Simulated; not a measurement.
# CeSi2Ru (P2_1/m): cost and accuracy of phonon frequencies

Aim: how much do the phonons of CeSi2Ru (P2_1/m) hang on the functional and the potentials, and what does each cost?

Main program and level: unnamed code; DFT PBEsol, scalar-relativistic, plane waves, PAW; PAW set soft_1, in the first sound run; inputs show where later runs differ.

Most raw output is cut from this account.

In doubt: warnings of the run leave room for a lower electronic state (step 2), so energies may not be the lowest and differences between runs may mislead; a part-filled 4f shell, where there is one, can sit in one of many states (step 2), so energies may not be the lowest and differences between runs may mislead; derivatives with an open 4f shell can jump between states (step 2), which bears on forces and vibrations.

### 1. The starting structure

The structure is monoclinic, space group P2_1/m (No. 11). The conventional cell has a = 4.468 Å, b = 4.107 Å, c = 8.272 Å, α = 90.00°, β = 102.89°, γ = 90.00°. Nearest to Ce lie 10 Si at 3.01 to 3.67 Å and 5 Ru at 3.22 to 3.56 Å. Nearest to Si lie 1 Ru at 2.40 Å and 2 Si at 2.52 Å and 6 Ce at 3.13 to 3.29 Å. Nearest to Si lie 4 Ru at 2.36 to 2.43 Å and 4 Si at 2.56 to 3.59 Å and 4 Ce at 3.01 to 3.67 Å. Ru has 5 Si at 2.36 to 2.43 Å and 2 Ru at 3.10 Å and 3 Ce at 3.22 to 3.36 Å nearest. Farther neighbours are not listed.

As a file:

```cif
data_structure
_symmetry_space_group_name_H-M 'P 1'
_symmetry_Int_Tables_number 1
_cell_length_a 4.4677
_cell_length_b 4.1067
_cell_length_c 8.2718
_cell_angle_alpha 90.000
_cell_angle_beta 102.891
_cell_angle_gamma 90.000
_cell_volume 147.94
loop_
_atom_site_label
_atom_site_type_symbol
_atom_site_fract_x
_atom_site_fract_y
_atom_site_fract_z
_atom_site_occupancy
Ce1 Ce 0.90362 0.75000 0.29874 1
Ce2 Ce 0.09638 0.25000 0.70126 1
Si3 Si 0.53933 0.75000 0.59107 1
Si4 Si 0.46067 0.25000 0.40893 1
Si5 Si 0.16799 0.75000 0.99436 1
Si6 Si 0.83201 0.25000 0.00564 1
Ru7 Ru 0.61558 0.75000 0.88767 1
Ru8 Ru 0.38442 0.25000 0.11233 1
```

### 2. Bringing the structure to rest

The cell and atoms are relaxed, since residual forces and stress would shift the frequencies.

Contents of input.yaml:

```yaml
crystal:
  lattice:
    - [4.46771344, 0.0, 0.0]
    - [0.0, 4.10668427, 0.0]
    - [-1.8453672483, 0.0, 8.0633096671]
  atoms:
    - { symbol: Ce, position: [0.90362362, 0.75, 0.29873863], spin: 0.32 }
    - { symbol: Ce, position: [0.09637637, 0.25, 0.70126136], spin: 0.32 }
    - { symbol: Si, position: [0.53932898, 0.75, 0.59107241] }
    - { symbol: Si, position: [0.46067102, 0.25, 0.40892759] }
    - { symbol: Si, position: [0.16798881, 0.75, 0.99435758] }
    - { symbol: Si, position: [0.83201118, 0.25, 0.00564241] }
    - { symbol: Ru, position: [0.61557974, 0.75, 0.88766946] }
    - { symbol: Ru, position: [0.38442026, 0.25, 0.11233054] }
kpoints:
  mp_grid: { grid: [8, 10, 6] }
hamiltonian:
  xc: pbesol
  pseudopotentials: { kind: paw, paw: { folder: soft_1 }, xc_functional: pbe }
scf:
  occupations: { method: gaussian, width: 0.1 }
output:
  forces: true
  stress: true
  eigenvalues: true
  populations: true
magnetization:
  spin_polarized: true
relax:
  adjacent_minimum: "off"
  f_tol: 0.005
  max_steps: 80
  cell: { stress_tol: 0.05 }
```

The run is started by

```
$ dft run input.yaml --threads 16 --pin off --max-ram 61440MiB --backend cuda --events-out ev --progress --plain --runs-dir out --max-vram 78GiB
```

Wall time 28 s (1 × NVIDIA GB200 with 16 threads of Arm Neoverse V2, shared host); peak memory 1.2 GiB; 3.5 min of CPU time.

The steps of the relaxation:

```
step  energy less that of the first step (eV)  largest force component (eV/Å)  pressure (GPa)  volume (Å³)
   1                                   0.0000                          0.0947           -4.80       147.94
   2                                  -0.0830                          0.1317            1.44       140.84
   3                                  -0.0932                          0.0830            0.10       142.32
   4                                  -0.0891                          0.2063           -0.33       142.42
   5                                  -0.0948                          0.0165           -0.03       142.33
   6                                  -0.0949                          0.0039            0.00       142.29
   7                                  -0.0931                          0.0040           -0.01       142.29
```

The log counts 1 steps on a newly chosen plane-wave basis, not all of them marked here; energy and pressure can jump at such steps. Relaxation step 4 was tried and not accepted.

Forces are held to the 4 operations that the run works with; a distortion that breaks them can't arise in this run.

```
     cell as run  before   after  change
           a (Å)   4.468   4.408  -1.3 %
           b (Å)   4.107   4.063  -1.1 %
           c (Å)   8.272   8.155  -1.4 %
           β (°)  102.89  103.07  +0.2 %
volume (Å³/atom)   18.49   17.79  -3.8 %
```

The atoms that moved most (Å, as changes of fractional coordinates times the final cell):

```
atom      dx     dy      dz  length
 Si3   0.019  0.000  -0.017   0.026
 Si4  -0.019  0.000   0.017   0.026
 Ru7  -0.015  0.000  -0.009   0.018
 Ru8   0.015  0.000   0.009   0.018
 Ce1   0.011  0.000   0.011   0.016
 Ce2  -0.011  0.000  -0.011   0.016
 Si6   0.011  0.000   0.004   0.012
 Si5  -0.011  0.000  -0.004   0.012
```

Final coordinates:

```cif
data_structure
_symmetry_space_group_name_H-M 'P 1'
_symmetry_Int_Tables_number 1
_cell_length_a 4.4082
_cell_length_b 4.0634
_cell_length_c 8.1553
_cell_angle_alpha 90.000
_cell_angle_beta 103.072
_cell_angle_gamma 90.000
_cell_volume 142.29
loop_
_atom_site_label
_atom_site_type_symbol
_atom_site_fract_x
_atom_site_fract_y
_atom_site_fract_z
_atom_site_occupancy
Ce1 Ce 0.90674 0.75000 0.30017 1
Ce2 Ce 0.09326 0.25000 0.69983 1
Si3 Si 0.54286 0.75000 0.58898 1
Si4 Si 0.45714 0.25000 0.41102 1
Si5 Si 0.16531 0.75000 0.99385 1
Si6 Si 0.83469 0.25000 0.00615 1
Ru7 Ru 0.61165 0.75000 0.88658 1
Ru8 Ru 0.38835 0.25000 0.11342 1
```

This step gave:

```
pressure          : -0.007435 GPa
volume per atom   : 17.79 Å³
gap on the k-mesh : 0 eV
```

In this step the volume went from 18.49 to 17.79 Å³/atom.

### 3. Tight relaxation

Phonons need a cell at rest on their own settings, so the relaxation is repeated with tight tolerances on forces and stress on the k mesh and occupations of the first response run.

Contents of input.yaml:

```yaml
crystal:
  lattice:
    - [4.4081497921, 0.0, -0.0066018978]
    - [0.0, 4.0634438427, 0.0]
    - [-1.8326798502, 0.0, 7.946670575]
  atoms:
    - { symbol: Ce, position: [0.9067372133, 0.75, 0.3001706207] }
    - { symbol: Ce, position: [0.0932627867, 0.25, 0.6998293793] }
    - { symbol: Si, position: [0.5428577607, 0.75, 0.588981801] }
    - { symbol: Si, position: [0.4571422393, 0.25, 0.411018199] }
    - { symbol: Si, position: [0.1653055621, 0.75, 0.9938533358] }
    - { symbol: Si, position: [0.8346944379, 0.25, 0.0061466642] }
    - { symbol: Ru, position: [0.6116506312, 0.75, 0.8865801965] }
    - { symbol: Ru, position: [0.3883493688, 0.25, 0.1134198035] }
kpoints:
  mp_grid: { grid: [8, 12, 6] }
hamiltonian:
  xc: pbesol
  pseudopotentials: { kind: paw, paw: { folder: soft_1 }, xc_functional: pbe }
scf:
  occupations: { method: methfessel_paxton, width: 0.2 }
output:
  forces: true
  stress: true
  eigenvalues: true
relax:
  adjacent_minimum: "off"
  f_tol: 0.001
  max_steps: 60
  cell: { stress_tol: 0.01 }
```

It took 8.9 s on 1 × NVIDIA GB200 with 16 threads; peak memory 1.2 GiB.

Little changed from the start: no atom moved by 0.005 Å and no cell edge by 0.1 %.

Numbers from this step:

```yaml
pressure: -0.002301 GPa
volume_per_atom: 17.77 Å³
```

The largest force component left is 0.87 meV/Å and the pressure is -0.002 GPa, within the tolerances set. The cell now holds 17.77 Å³/atom.

### 4. Phonons at this level, level PBEsol, PAW; PAW set soft 1

Phonons at the base level, against which the other rungs are read.

input.yaml, the sections that differ from step 3:

```yaml
crystal:
  lattice:
    - [4.4046685248, 0.0, -0.009308455]
    - [0.0, 4.0640486458, 0.0]
    - [-1.8361168204, 0.0, 7.9432458447]
  atoms:
    - { symbol: Ce, position: [0.9060953972, 0.75, 0.3001993778] }
    - { symbol: Ce, position: [0.0939046028, 0.25, 0.6998006222] }
    - { symbol: Si, position: [0.5433079397, 0.75, 0.5888866988] }
    - { symbol: Si, position: [0.4566920603, 0.25, 0.4111133012] }
    - { symbol: Si, position: [0.1652730788, 0.75, 0.9941590159] }
    - { symbol: Si, position: [0.8347269212, 0.25, 0.0058409841] }
    - { symbol: Ru, position: [0.6111754466, 0.75, 0.8865220032] }
    - { symbol: Ru, position: [0.3888245534, 0.25, 0.1134779968] }
output:
  eigenvalues: true
phonons:
  method: dfpt
# kpoints, hamiltonian, scf: as in step 3
# relax: removed
```

Run time: 14 s. Hardware: 1 × NVIDIA GB200 with 16 threads; peak memory 9 GiB.

Numbers from this step:

```yaml
sum_rule_residual_before_enforcement: 3.81e-5 eV/Å²
point_group: 2/m
highest_optical_mode_at_the_zone_centre_no_lo_to_term: 459.3 cm⁻¹
lowest_optical_zone_centre_mode: 93.11 cm⁻¹
```

Patterns of degenerate modes are one choice out of their space. Modes at Γ, with each element's share of the kinetic energy:

```
mode  frequency (cm⁻¹)  symmetry  Ce %  Si %  Ru %
   1               0.0  acoustic    47    19    34
   2               0.0  acoustic    47    19    34
   3               0.0  acoustic    47    19    34
   4              93.1        Bu    39    17    44
   5              98.9        Ag    87    13     0
   6             108.8        Au    36    15    48
   7             109.1        Bg    99     1     0
   8             143.3        Ag    96     4     0
   9             157.6        Bu    49    10    41
  10             178.4        Ag    10    69    22
  11             178.5        Bg     0     7    93
  12             189.4        Ag     7    27    66
  13             205.3        Ag     1     7    93
  14             206.4        Au    16    84     0
  15             211.0        Bu    15    84     1
  16             273.6        Ag     0    97     3
  17             311.7        Bu     2    97     1
  18             327.0        Bg     1    99     0
  19             330.3        Bu     1    74    25
  20             340.4        Au     0    82    18
  21             394.2        Ag     0    92     8
  22             422.0        Bu     0    79    21
  23             441.8        Bg     0    93     7
  24             459.3        Ag     0    92     8
```

Displacements in mode 4 (93.1 cm⁻¹), the largest set to 1:
```
Ce1 -0.78  0.00 -0.25
Ce2 -0.78  0.00 -0.25
Si3 -0.68  0.00  0.14
Si4 -0.68  0.00  0.14
Si5  0.99  0.00  0.23
Si6  0.99  0.00  0.23
Ru7  1.00  0.00  0.25
Ru8  1.00  0.00  0.25
```

Displacements in mode 19 (330.3 cm⁻¹), the largest set to 1:
```
Ce1  0.04  0.00 -0.04
Ce2  0.04  0.00 -0.04
Si3 -0.21  0.00  1.00
Si4 -0.21  0.00  1.00
Si5 -0.01  0.00  0.40
Si6 -0.01  0.00  0.40
Ru7  0.01  0.00 -0.33
Ru8  0.01  0.00 -0.33
```

Acoustic zeros apart, the lowest mode solved is real, 93.1 cm⁻¹.

### 5. Relaxation at the next level

LDA is the simplest rung. It overbinds, so a smaller cell is to be expected. The cell is relaxed at this level first, starting from the base cell; the level goes from PBEsol, PAW; PAW set soft_1 to LDA, PAW; PAW set soft_1.

This step: DFT LDA, scalar-relativistic, plane waves, PAW; PAW set soft_1.

Edit input.yaml of step 4 so:

```diff
@@ -17,3 +17,3 @@
 hamiltonian:
-  xc: pbesol
+  xc: lda
   pseudopotentials: { kind: paw, paw: { folder: soft_1 }, xc_functional: pbe }
@@ -22,4 +22,9 @@
 output:
+  forces: true
+  stress: true
   eigenvalues: true
-phonons:
-  method: dfpt
+relax:
+  adjacent_minimum: "off"
+  f_tol: 0.001
+  max_steps: 60
+  cell: { stress_tol: 0.01 }
```

Elapsed: 12 s, on 1 × NVIDIA GB200 with 16 threads; peak memory 1.1 GiB; 59 s of CPU time.

The steps of the relaxation:

```
step  energy less that of the first step (eV)  largest force component (eV/Å)  pressure (GPa)  volume (Å³)
   1                                   0.0000                          0.0779           -2.76       142.12
   2                                  -0.0211                          0.0728            0.88       138.83
   3                                  -0.0232                          0.0614           -0.01       139.51
   4                                  -0.0230                          0.0591            0.04       139.60
   5                                  -0.0235                          0.0237            0.01       139.53
   6                                  -0.0236                          0.0022            0.00       139.56
   7                                  -0.0236                          0.0002            0.00       139.56
   8                                  -0.0226                          0.0004            0.00       139.56
```

The log counts 1 steps on a newly chosen plane-wave basis, not all of them marked here; energy and pressure can jump at such steps. Relaxation step 4 was tried and not accepted.

Forces are held to the 4 operations that the run works with; a distortion that breaks them can't arise in this run.

```
     cell as run  before   after  change
           a (Å)   4.405   4.377  -0.6 %
           b (Å)   4.064   4.042  -0.5 %
           c (Å)   8.153   8.104  -0.6 %
           β (°)  103.14  103.28  +0.1 %
volume (Å³/atom)   17.77   17.45  -1.8 %
```

This step gave:

```yaml
pressure: -0.004435 GPa
volume_per_atom: 17.45 Å³
```

The volume is 17.45 Å³/atom, -1.8 % against the base level.

### 6. Phonons at this level, level LDA, PAW; PAW set soft 1

Phonons at this level's own cell.

input.yaml, the sections that differ from step 5:

```yaml
crystal:
  lattice:
    - [4.3772440481, 0.0, -0.0147331916]
    - [0.0, 4.0424367175, 0.0]
    - [-1.8345725993, 0.0, 7.8935335978]
  atoms:
    - { symbol: Ce, position: [0.9051667388, 0.75, 0.3003536353] }
    - { symbol: Ce, position: [0.0948332612, 0.25, 0.6996463647] }
    - { symbol: Si, position: [0.5439673102, 0.75, 0.5888958694] }
    - { symbol: Si, position: [0.4560326898, 0.25, 0.4111041306] }
    - { symbol: Si, position: [0.1657578405, 0.75, 0.9946966563] }
    - { symbol: Si, position: [0.8342421595, 0.25, 0.0053033437] }
    - { symbol: Ru, position: [0.6107401592, 0.75, 0.8864261646] }
    - { symbol: Ru, position: [0.3892598408, 0.25, 0.1135738354] }
output:
  eigenvalues: true
phonons:
  method: dfpt
# kpoints, hamiltonian, scf: as in step 5
# relax: removed
```

Elapsed: 16 s, on 1 × NVIDIA GB200 with 16 threads; peak memory 8.9 GiB.

Numbers from this step:

```yaml
sum_rule_residual_before_enforcement: 2.73e-5 eV/Å²
highest_optical_mode_at_the_zone_centre_no_lo_to_term: 463.5 cm⁻¹
lowest_optical_zone_centre_mode: 94.08 cm⁻¹
```

The highest optical mode at the zone centre (no LO-TO term) is 463.5 cm⁻¹, +4.2 cm⁻¹ against the base run, at a volume -1.8 % from the base. Acoustic zeros apart, the lowest mode solved is real, 94.1 cm⁻¹.

### 7. Outcome

```yaml
highest_optical_mode_at_the_zone_centre_no_lo_to_term_pbesol_paw_paw_set_soft_1: 459 cm⁻¹
highest_optical_mode_at_the_zone_centre_no_lo_to_term_lda_paw_paw_set_soft_1: 464 cm⁻¹
```

In words: Across the rungs the highest optical mode at the zone centre (no LO-TO term) spans 459 cm⁻¹ (PBEsol, PAW; PAW set soft_1) to 464 cm⁻¹ (LDA, PAW; PAW set soft_1), a spread of 0.9 % of the base value, while the cell spans 17.45 (LDA, PAW; PAW set soft_1) to 17.77 Å³/atom (PBEsol, PAW; PAW set soft_1). The lowest optical mode at Γ spans 93 cm⁻¹ (PBEsol, PAW; PAW set soft_1) to 94 cm⁻¹ (LDA, PAW; PAW set soft_1). Some magnetic starts kept moments in single points, but the one carried on lost them, and the others were not relaxed, so the runs shown are non-magnetic; if the real compound is magnetic, its cell and modes can differ much. With no gap, or one that is small against the smearing, the frequencies hang on the k mesh and the smearing, most of all near Kohn anomalies. The phonon runs are without spin polarisation, although Ce often carries a moment. The 4f shell is treated without a U, so valence and screening may be off. Spin-orbit coupling is left out, which can matter for the heavy elements here. The PAW files were made for PBE and serve the other functionals too. These are harmonic frequencies at zero temperature: anharmonic shifts, linewidths and thermal expansion are left out.

[Logs are printed without paths, hosts, clocks, repeated set-up lines and the standing remarks that a program may print on its own settings, such as how far it seeks lower states.]

[Hosts, paths, dates, database ids (printed as entryN), source tags and the programs' standing remarks are cut or masked in the printed files.]
